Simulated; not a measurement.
# Collinear magnetic orders of GdGe2, part 2 of 2

Does GdGe2 prefer parallel or opposed moments?

Plane-wave spin-polarised DFT; first run at PBEsol with U = 6 eV on Gd f; each input names its own settings.

So far. Step 2 (Run 1 (ferro ++)): The run ends ferromagnetic, with moments up to 7.08 μB. Step 4 (Order 3, typed as antiferro +−): The run ends antiferromagnetic, with moments up to 7.12 μB, 3.85 meV an atom below the first run in free energy.

In doubt: couplings from runs with rigid moments are approximate, which bears on exchange couplings and what follows from them.

### Step 6. Start 5: antiferro q=(1/2,1/2,1/2) +−+−

Level of this step: PBEsol with U = 6 eV on Gd f; plane-wave spin-polarised DFT, collinear, default PAW files, self-consistent single point.

This order needs a doubled cell of 12 atoms.

The input, input.yaml:

```yaml
crystal:
  lattice:
    - [-4.01117923, 4.01117923, 16.37919564]
    - [0.0, 0.0, 16.37919564]
    - [0.0, 4.01117923, 0.0]
  atoms:
    - { symbol: Gd, position: [0.0, 0.25, 0.5], spin: 7.0 }
    - { symbol: Gd, position: [0.5, 0.25, 0.5], spin: -7.0 }
    - { symbol: Gd, position: [0.0, 0.0, 0.0], spin: 7.0 }
    - { symbol: Gd, position: [0.5, 0.0, 0.0], spin: -7.0 }
    - { symbol: Ge, position: [0.5, 0.67116234, 0.5] }
    - { symbol: Ge, position: [0.0, 0.67116234, 0.5] }
    - { symbol: Ge, position: [0.0, 0.57883766, 0.0] }
    - { symbol: Ge, position: [0.5, 0.57883766, 0.0] }
    - { symbol: Ge, position: [0.5, 0.82883766, 0.5] }
    - { symbol: Ge, position: [0.0, 0.82883766, 0.5] }
    - { symbol: Ge, position: [0.0, 0.42116234, 0.0] }
    - { symbol: Ge, position: [0.5, 0.42116234, 0.0] }
magnetization:
  spin_polarized: true
kpoints:
  mp_grid: { grid: [7, 14, 14] }
hamiltonian:
  xc: pbesol
  hubbard:
    sites: [{ species: Gd, l: f, u_eff: 6.0 }]
    projectors: ortho-atomic
scf:
  occupations: { method: fermi_dirac, width: 0.1 }
checkpoint:
  write: ground.run
  compress: false
  write_wavefunctions: false
  write_every: 100000
```

Started as:

```sh
$ dft run input.yaml --threads 4 --pin off --max-ram 8192MiB --backend cpu --events-out ev --progress --plain --runs-dir out
```

The program printed:

```text
Engine: dft, aarch64-unknown-linux-gnu
Pseudopotentials: kind: paw
Pseudopotential: Gd, paw, valence charge 18, recommended cutoff 420 eV (normal), Gd.paw
Pseudopotential: Ge, paw, valence charge 14, recommended cutoff 420 eV (normal), Ge.paw
Functional definition: PBEsol
  exchange = pbesol_x
  correlation = pbesol_c
Error: memory limit exceeded: the `cold-start seed` phase needs 8.35 GiB against the run's memory maximum of 8.00 GiB; largest carriers: wavefunctions 5.03 GiB, hubbard atomic tables 2.75 GiB, unmodelled-tail allowance 0.36 GiB, plane-wave basis 0.10 GiB, ion tables 0.09 GiB; a later phase of this entry needs more than this one; wavefunction blocks cannot be spilled: the DFT+U terms tabulate every k-point at once
with nothing else changed it takes a maximum of at least 8.36 GiB, with nothing to spare, and 9.20 GiB leaves up to a tenth: --max-ram 9.20GiB where that set the maximum, else more of the term that did, and with no share typed, where 9.20 GiB is over 0.88 of the host's memory or its container's limit, a share of 0.88 or more that holds the maximum too (--max-ram-frac F), where one does; The budget is ten elevenths of [...]
```

It took 36 s on 4 threads of Arm Neoverse V1, shared host; peak memory 3.2 GiB.

The input was rejected at the start.

The program's message: “Error: memory limit exceeded: the `cold-start seed` phase needs 8.35 GiB against the run's memory maximum of 8.00 GiB; largest carriers: wavefunctions 5.03 GiB, hubbard atomic tables 2.75 GiB, unmodel …”

The program's reason: memory limit exceeded: the `cold-start seed` phase needs 8.35 GiB against the run's memory maximum of 8.00 GiB.

### Step 7. Start 6: antiferro q=(0,1/2,0) +−−+

This order needs a doubled cell of 12 atoms.

input.yaml, the sections that differ from step 6:

```yaml
crystal:
  lattice:
    - [-2.005589615, 2.005589615, 8.18959782]
    - [4.01117923, -4.01117923, 16.37919564]
    - [2.005589615, 2.005589615, -8.18959782]
  atoms:
    - { symbol: Gd, position: [0.75, 0.125, 0.5], spin: 7.0 }
    - { symbol: Gd, position: [0.75, 0.625, 0.5], spin: -7.0 }
    - { symbol: Gd, position: [0.0, 0.0, 0.0], spin: -7.0 }
    - { symbol: Gd, position: [0.0, 0.5, 0.0], spin: 7.0 }
    - { symbol: Ge, position: [0.17116234, 0.33558117, 0.5] }
    - { symbol: Ge, position: [0.17116234, 0.83558117, 0.5] }
    - { symbol: Ge, position: [0.57883766, 0.28941883, 0.0] }
    - { symbol: Ge, position: [0.57883766, 0.78941883, 0.0] }
    - { symbol: Ge, position: [0.32883766, 0.41441883, 0.5] }
    - { symbol: Ge, position: [0.32883766, 0.91441883, 0.5] }
    - { symbol: Ge, position: [0.42116234, 0.21058117, 0.0] }
    - { symbol: Ge, position: [0.42116234, 0.71058117, 0.0] }
kpoints:
  mp_grid: { grid: [14, 7, 14] }
# magnetization, hamiltonian, scf, checkpoint: as in step 6
```

The program printed:

```text
basis.fft_grid_basis auto: the FFT boxes are laid along the combinations [[1, 0, 1], [0, 1, 2], [0, 0, 1]] of the cell's own vectors, 4.011, 8.022 and 8.667 Å long. The dense box has 27×54×60 points. Along the cell's own vectors, as sized, it would have 60×120×60, 4.94 times as many. Of the 4 symmetry operations that the crystal satisfies within crystal.symmetry.tolerance (time reversal apart; of a slab, those that k [...]
Engine: dft, aarch64-unknown-linux-gnu
Pseudopotentials: kind: paw
[...]
with nothing else changed it takes a maximum of at least 11.87 GiB, with nothing to spare, and 13.06 GiB leaves up to a tenth: --max-ram 13.06GiB where that set the maximum, else more of the term that did, and with no share typed, where 13.06 GiB is over 0.88 of the host's memory or its container's limit, a share of 0.88 or more that holds the maximum too (--max-ram-frac F), where one does; The budget is ten eleventh [...]
```

The job ended after 55 s (4 threads; peak memory 4.5 GiB).

The input was rejected at the start.

The program's message: “Error: memory limit exceeded: the `cold-start seed` phase needs 11.87 GiB against the run's memory maximum of 8.00 GiB; largest carriers: wavefunctions 7.31 GiB, hubbard atomic tables 4.00 GiB, unmode …”

The program's reason: memory limit exceeded: the `cold-start seed` phase needs 11.87 GiB against the run's memory maximum of 8.00 GiB.

### Step 8. The states side by side

Lowest of the starts tried; no proof of the ground state. Ranking, by row:

```
 typed order        final state  order kept  energy over the lowest (meV an atom)  energy (meV a magnetic atom)  largest moment (μB)  net moment (μB a cell)  atoms
antiferro +-  antiferromagnetic         yes                                     0                             0                 7.12                       0      6
    ferro ++      ferromagnetic         yes                                  3.85                         11.55                7.084                   14.25      6
```

### Step 9. Results

```json
{
  "lowest state found": "antiferromagnetic (typed antiferro +−)",
  "largest site moment in that state": "7.12 μB",
  "net moment a cell in that state": "0 μB",
  "next state": "ferromagnetic, 11.5 meV a magnetic atom higher"
}
```

In words: Of the runs that finished, the antiferromagnetic state from the start «antiferro +−» lies lowest, with moments up to 7.12 μB, 12 meV a magnetic atom below the next, a ferromagnetic state. The moments on Gd change by no more than 1 % between the orders, so they keep their size. A coupling run on the lowest state with moments reads a negative rotation (-0.83 meV a cell at q = (0.29, -0.29, 0.29) of its cell, a point of a coarse mesh), so another order, collinear or not, may lie lower; for orders in the ranking the self-consistent energies outweigh this reading. Not in the ranking, since the run did not finish: «antiferro q=(0,0,1/2) +−+−», «antiferro q=(0,1/2,0) +−+−», «antiferro q=(1/2,1/2,1/2) +−+−» and «antiferro q=(0,1/2,0) +−−+».

To bear in mind: Only free energies at a smearing of 0.1 eV are compared; with states at the Fermi level the differences shift at zero width. Only 2 distinct collinear end states were compared; further patterns, canted and longer-period orders are not in the ranking. The cell is a computed entry of a database, at its computed volume; whether it is the phase that this substance takes at low temperature was not checked, so the results belong to this structure alone. The 4f shell is half filled, so it carries no orbital moment to first order.

[Logs and program files are shortened in this print: banners, set-up blocks, solver, clock and traceback lines can be left out without a mark of their own.]

[Logs are printed without paths, hosts, clocks, repeated set-up lines and the standing remarks that a program may print on its own settings, such as how far it seeks lower states.]

[Hosts, paths, dates, database ids (printed as entryN), source tags and the programs' standing remarks are cut or masked in the printed files.]

[Where a cell is said to come from a database of computed structures, the database is the Materials Project.]
